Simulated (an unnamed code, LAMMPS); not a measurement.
# A frame of liquid Si from 1770 K, run at 300 K (115 atoms): a short ab initio trajectory

How do the atoms of a frame of liquid Si from 1770 K, run at 300 K (115 atoms) move, and what local order do they keep?

Calculated with the unnamed code; Kohn-Sham DFT, PBE, PAW (set soft_2), plane waves.

Most raw output is cut from this account.

### Step 1. The starting structure

The cell holds 115 atoms: 115 Si. Cell: a = 12.779 Å, b = 12.779 Å, c = 12.779 Å, α = 90.0°, β = 90.0°, γ = 90.0°. 115 atoms (115 Si) placed at random at 2.57 g/cm³, melted at 2500 K for 20 ps at fixed volume with the modified Tersoff potential (Kumagai, Izumi, Hara and Sakai, Comput. Mater. Sci. 39, 457 (2007)). Snapshot at the end of a hold of 20 ps at 1770 K and fixed volume.

Limits known from the start: The starting topology of bonds comes from the classical model. The cell was made at 1770 K but the dynamics is set to 300 K: the trajectory isn't one at 1770 K. Only the Γ point is sampled, in a cell whose shortest periodic width is 13 Å.

### Step 2. How the cell was made

A classical potential makes the cell.

This step: classical MD, modified Tersoff potential (Kumagai, Izumi, Hara and Sakai, Comput. Mater. Sci. 39, 457 (2007)) (LAMMPS 22 Jul 2025 - Update 4).

Input file in.lmp:

```
# melt-quench of Si115
units metal
atom_style atomic
boundary p p p
region box block 0 12.7790 0 12.7790 0 12.7790
create_box 1 box
mass 1 28.0850   # Si
create_atoms 1 random 115 318855 NULL overlap 1.89 maxtry 2000
pair_style tersoff/mod
pair_coeff * * Si.tersoff.mod Si
neigh_modify delay 0 every 1 check yes
thermo_style custom step time temp pe press density
thermo_modify norm yes
timestep 0.001
thermo 100
min_style cg
minimize 1e-4 1e-4 200 2000
reset_timestep 0
velocity all create 2500 318856 mom yes dist gaussian
fix lim all nve/limit 0.05
fix lan all langevin 2500 2500 0.1 318857 zero yes
thermo 500
run 1000 post no
unfix lim
unfix lan
thermo 3333
fix md all nvt temp 2500 2500 0.1
run 20000 post no
unfix md
thermo 3333
fix md all nvt temp 2500 1770 0.1
run 10000 post no
unfix md
compute msd all msd com yes
thermo 5000
fix md all nvt temp 1770 1770 0.1
run 20000 post no
print "== T1770: mean square displacement over the hold $(c_msd[4]:%.2f) A^2"
unfix md
uncompute msd
write_dump all custom T1770.dump id type xs ys zs modify sort id
```

Run with:

```
$ lmp -in in.lmp -log none -nocite
```

### Step 3. Single point at the start

A single point comes first, to see the forces before anything moves.

Input file input.yaml:

```yaml
crystal:
  lattice:
    - [12.779, 0.0, 0.0]
    - [0.0, 12.779, 0.0]
    - [0.0, 0.0, 12.779]
  atoms:
    - { symbol: Si, position: [0.49623, 0.43912, 0.52088] }
    - { symbol: Si, position: [0.33011, 0.73917, 0.14382] }
    - { symbol: Si, position: [0.31778, 0.85279, 0.3358] }
    - { symbol: Si, position: [0.17617, 0.41505, 0.60936] }
    - { symbol: Si, position: [0.84108, 0.39775, 0.52832] }
    - { symbol: Si, position: [0.64041, 0.45706, 0.29286] }
    - { symbol: Si, position: [0.09325, 0.77932, 0.74373] }
    - { symbol: Si, position: [0.31269, 0.39925, 0.84225] }
    - { symbol: Si, position: [0.05819, 0.01531, 0.24032] }
    - { symbol: Si, position: [0.0521, 0.72378, 0.33186] }
    - { symbol: Si, position: [0.31066, 0.2233, 0.71441] }
    - { symbol: Si, position: [0.79296, 0.88887, 0.01493] }
    - { symbol: Si, position: [0.48789, 0.25894, 0.69771] }
    - { symbol: Si, position: [0.26906, 0.2462, 0.39299] }
    - { symbol: Si, position: [0.50976, 0.40246, 0.84822] }
    - { symbol: Si, position: [0.6107, 0.95569, 0.37104] }
    - { symbol: Si, position: [0.81275, 0.57523, 0.60273] }
    - { symbol: Si, position: [0.20304, 0.81114, 0.89279] }
    - { symbol: Si, position: [0.50556, 0.68267, 0.79663] }
    - { symbol: Si, position: [0.23394, 0.60114, 0.89896] }
    - { symbol: Si, position: [0.96252, 0.60553, 0.92025] }
    - { symbol: Si, position: [0.11257, 0.57678, 0.40352] }
    - { symbol: Si, position: [0.42106, 0.17735, 0.87981] }
    - { symbol: Si, position: [0.80822, 0.65024, 0.18368] }
    - { symbol: Si, position: [0.15801, 0.49424, 0.2456] }
    - { symbol: Si, position: [0.07102, 0.59653, 0.77368] }
    - { symbol: Si, position: [0.19077, 0.14513, 0.59076] }
    - { symbol: Si, position: [0.73027, 0.66697, 0.46961] }
    - { symbol: Si, position: [0.618, 0.76916, 0.2562] }
    - { symbol: Si, position: [0.93918, 0.07736, 0.61176] }
    - { symbol: Si, position: [0.67688, 0.79904, 0.76387] }
    - { symbol: Si, position: [0.86473, 0.19465, 0.94765] }
    - { symbol: Si, position: [0.2885, 0.99372, 0.5779] }
    - { symbol: Si, position: [0.71007, 0.42472, 0.03426] }
    - { symbol: Si, position: [0.87347, 0.78848, 0.43753] }
    - { symbol: Si, position: [0.65347, 0.96578, 0.55229] }
    - { symbol: Si, position: [0.31816, 0.40096, 0.02771] }
    - { symbol: Si, position: [0.9176, 0.3058, 0.82656] }
    - { symbol: Si, position: [0.99326, 0.90111, 0.81111] }
    - { symbol: Si, position: [0.68799, 0.72203, 0.06361] }
    - { symbol: Si, position: [0.65044, 0.35195, 0.57842] }
    - { symbol: Si, position: [0.5742, 0.04716, 0.96125] }
    - { symbol: Si, position: [0.42328, 0.97288, 0.41854] }
    - { symbol: Si, position: [0.59858, 0.10887, 0.28412] }
    - { symbol: Si, position: [0.54724, 0.52347, 0.6957] }
    - { symbol: Si, position: [0.73643, 0.06642, 0.8473] }
    - { symbol: Si, position: [0.06434, 0.56366, 0.08515] }
    - { symbol: Si, position: [0.00334, 0.3058, 0.34725] }
    - { symbol: Si, position: [0.21659, 0.99944, 0.13067] }
    - { symbol: Si, position: [0.03742, 0.42929, 0.48681] }
    - { symbol: Si, position: [0.47712, 0.63842, 0.56357] }
    - { symbol: Si, position: [0.39763, 0.55848, 0.23211] }
    - { symbol: Si, position: [0.08819, 0.92491, 0.99364] }
    - { symbol: Si, position: [0.34615, 0.3918, 0.28542] }
    - { symbol: Si, position: [0.15445, 0.31572, 0.25681] }
    - { symbol: Si, position: [0.24747, 0.94867, 0.74978] }
    - { symbol: Si, position: [0.59158, 0.61163, 0.37074] }
    - { symbol: Si, position: [0.77763, 0.14045, 0.10988] }
    - { symbol: Si, position: [0.57695, 0.26064, 0.95858] }
    - { symbol: Si, position: [0.17849, 0.88914, 0.47333] }
    - { symbol: Si, position: [0.06874, 0.04799, 0.74696] }
    - { symbol: Si, position: [0.12173, 0.42329, 0.80227] }
    - { symbol: Si, position: [0.40367, 0.02994, 0.05476] }
    - { symbol: Si, position: [0.86567, 0.24382, 0.64596] }
    - { symbol: Si, position: [0.59914, 0.77315, 0.59715] }
    - { symbol: Si, position: [0.08109, 0.29248, 0.94689] }
    - { symbol: Si, position: [0.75302, 0.19144, 0.36784] }
    - { symbol: Si, position: [0.78785, 0.86594, 0.29067] }
    - { symbol: Si, position: [0.13395, 0.03797, 0.41024] }
    - { symbol: Si, position: [0.26494, 0.55634, 0.0857] }
    - { symbol: Si, position: [0.61369, 0.86933, 0.9285] }
    - { symbol: Si, position: [0.83246, 0.93032, 0.57425] }
    - { symbol: Si, position: [0.52268, 0.32647, 0.36095] }
    - { symbol: Si, position: [0.65932, 0.99131, 0.11354] }
    - { symbol: Si, position: [0.48554, 0.75868, 0.01298] }
    - { symbol: Si, position: [0.92379, 0.25952, 0.17439] }
    - { symbol: Si, position: [0.222, 0.76644, 0.60791] }
    - { symbol: Si, position: [0.94034, 0.90776, 0.14143] }
    [... 31 atom lines left out ...]
    - { symbol: Si, position: [0.97407, 0.72869, 0.17258] }
    - { symbol: Si, position: [0.33816, 0.56451, 0.7197] }
    - { symbol: Si, position: [0.46974, 0.86989, 0.17923] }
    - { symbol: Si, position: [0.24804, 0.23236, 0.96913] }
    - { symbol: Si, position: [0.33979, 0.77688, 0.7449] }
    - { symbol: Si, position: [0.67908, 0.25566, 0.77096] }
kpoints:
  mp_grid: { grid: [1, 1, 1] }
hamiltonian:
  xc: pbe
scf:
  occupations: { method: fermi_dirac, width: 0.025 }
output:
  forces: true
```

Run with:

```
$ dft run input.yaml --threads 4 --pin off --max-ram 8192MiB --backend cpu --events-out ev --progress --plain --runs-dir out
```

The job ended after 18 s (4 threads of Arm Neoverse V1, shared host; peak memory 2.2 GiB).

Read from the output:

```
free energy            : -73058.9720 eV
free energy per atom   : -635.2954 eV/atom
SCF cycles             : 9
r.m.s. force component : 0.7474 eV/Å
longest force          : 3.456 eV/Å
Fermi energy           : 7.51 eV
```

The r.m.s. force component of 0.75 eV/Å sets the starting point.

Neighbours are counted within 3.02 Å (Si-Si).

Length of the force by element and coordination:

```csv
element,coordination,atoms,mean length of the force (eV/Å),spread,least,most
Si,all,115,1.13,0.636,0.315,3.46
Si,4,11,1.37,0.841,0.373,2.88
Si,5,41,1.18,0.625,0.350,2.77
Si,6,37,1.13,0.618,0.315,3.46
Si,7,20,0.958,0.566,0.382,3.00
Si,8,5,0.785,0.222,0.540,1.19
Si,9,1,1.27,0,1.27,1.27
```

### Step 4. Dynamics started at 300 K

A Langevin thermostat couples each atom to a heat bath, at the price of damped dynamics. The time step is 2.0 fs.

Changes to input.yaml since step 3:

```diff
@@ -15 +15,8 @@
   forces: true
+md:
+  timestep: 2.0
+  n_steps: 126
+  ensemble: nvt_langevin
+  temperature: 300
+  initial_velocities: maxwell_boltzmann
+  seed: 3448
```

Elapsed: 27 min, on 4 threads; peak memory 2.4 GiB.

The program notes that it switched symmetry off.

Rows from the run:

```csv
time (fs),T (K),potential (meV/atom)
0.0,297,0.0
16.0,509,-31.9
34.0,512,-45.8
50.0,448,-46.6
68.0,538,-62.5
84.0,533,-69.8
100.0,510,-72.5
118.0,507,-85.2
134.0,504,-92.2
152.0,486,-96.5
168.0,480,-106.3
184.0,404,-101.6
202.0,381,-105.3
218.0,442,-112.3
236.0,393,-109.6
252.0,397,-114.2
```

Mean square displacement from the first frame to the last: Si 0.45 Å².

Table of mean square displacement, Si by time lag:

```
time lag (fs)  mean square displacement, Si (Å²)
          2.0                             1.6e-4
          6.0                            0.00147
         12.0                            0.00573
         16.0                            0.00995
         26.0                             0.0243
         32.0                             0.0347
         38.0                             0.0457
         42.0                             0.0534
         48.0                             0.0649
         52.0                             0.0725
         58.0                             0.0841
         68.0                              0.103
         74.0                              0.115
         78.0                              0.123
         84.0                              0.136
         88.0                              0.144
         94.0                              0.158
        100.0                              0.171
        110.0                              0.194
        114.0                              0.204
        120.0                              0.218
        126.0                              0.232
```

Over the second half of 252 fs the temperature averages 437 K, falling from about 484 to 407 K (means over the first and last quarter of that half). The atoms reach a mean square displacement of 0.45 Å² at the end; the farthest move is 1.19 Å. The mean temperature of 437 K lies well off the 300 K of the input, so the thermostat hasn't yet brought the run to equilibrium. The count of bonds goes from 325 in the first frame to 305 in the last, by one set of cutoffs: 66 pairs passed out of them and 46 came within. The run spans 0.25 ps, too short for its means to be equilibrium values.

### Step 5. Local order late in the run

The g(r) is a mean over the second half; what follows it is taken at the last frame.

Bonds before and after, by the cutoffs listed below:

```
 pair  bonds before  bonds after  mean before (Å)  mean after (Å)  spread before (Å)  spread after (Å)
Si-Si           325          305            2.570           2.541              0.198             0.183
```

Density 2.57 g/cm³, 18.15 Å³ an atom.

Mean of 14 frames. Pair distribution function in bins of 0.1 Å:

```csv
r (Å),total
2.15,0.00
2.25,0.46
2.35,2.81
2.45,3.37
2.55,2.17
2.65,1.20
2.75,0.79
2.85,0.79
2.95,0.68
3.05,0.75
3.15,0.67
3.25,0.80
3.35,0.89
3.45,0.96
3.55,1.02
3.65,1.21
3.75,1.25
3.85,1.29
3.95,1.29
4.05,1.32
4.15,1.15
4.25,0.94
4.35,0.93
4.45,0.94
4.55,0.84
4.65,0.70
4.75,0.75
4.85,0.78
4.95,0.83
5.05,0.88
5.15,0.93
5.25,1.02
5.35,1.02
5.45,1.06
5.55,1.12
5.65,1.20
5.75,1.27
5.85,1.16
5.95,1.08
6.05,1.03
6.15,0.96
6.25,0.94
6.35,0.88
```

Bonds by pair of elements; cutoffs follow the first minimum of g(r), held within bounds set by covalent radii, and pairs that aren't listed don't count as bonded:

```
pair A-B  cutoff (Å)  bonds  mean length (Å)  spread (Å)  shortest (Å)  B about A  A about B
   Si-Si        2.98    305             2.54       0.183          2.26       5.30       5.30
```

How many atoms have how many bonded neighbours:

```
element  mean   4   5   6   7  8
     Si  5.30  25  48  26  14  2
```

Bond angles, per cent of each kind in bins of 5°:

```
angle (°)  Si-Si-Si
    45–50       0.3
    50–55       3.1
    55–60       3.7
    60–65       2.5
    65–70       3.1
    70–75       4.7
    75–80       5.6
    80–85       5.4
    85–90       6.6
    90–95       7.4
   95–100       8.2
  100–105       6.6
  105–110       5.8
  110–115       5.8
  115–120       5.8
  120–125       5.0
  125–130       3.0
  130–135       3.0
  135–140       2.8
  140–145       2.5
  145–150       2.3
  150–155       1.6
  155–160       1.5
  160–165       1.3
  165–170       1.2
  170–175       0.9
  175–180       0.2
```

Bond angles (no mean is given where the spread exceeds 20°):

| angle | count | mean (°) | spread (°) |
| --- | --- | --- | --- |
| Si-Si-Si | 1370 | - | - |

Bond length by coordination (bonds to H left out):

```
element  coordination  atoms  mean bond length (Å)
     Si             4     25                  2.42
     Si             5     48                  2.52
     Si             6     26                  2.59
     Si             7     14                  2.63
     Si             8      2                  2.68
```

The first maximum of g(r) stands at about 2.4 Å. By these cutoffs 42 % of Si atoms have 5 bonded neighbours. Bonds at Si atoms with 4 neighbours average 2.42 Å, against 2.63 Å at those with 7.

[end of part 1 of 2]

[Logs are printed without paths, hosts, clocks, repeated set-up lines and the standing remarks that a program may print on its own settings, such as how far it seeks lower states.]

[Hosts, paths, dates, database ids (printed as entryN), source tags and the programs' standing remarks are cut or masked in the printed files.]
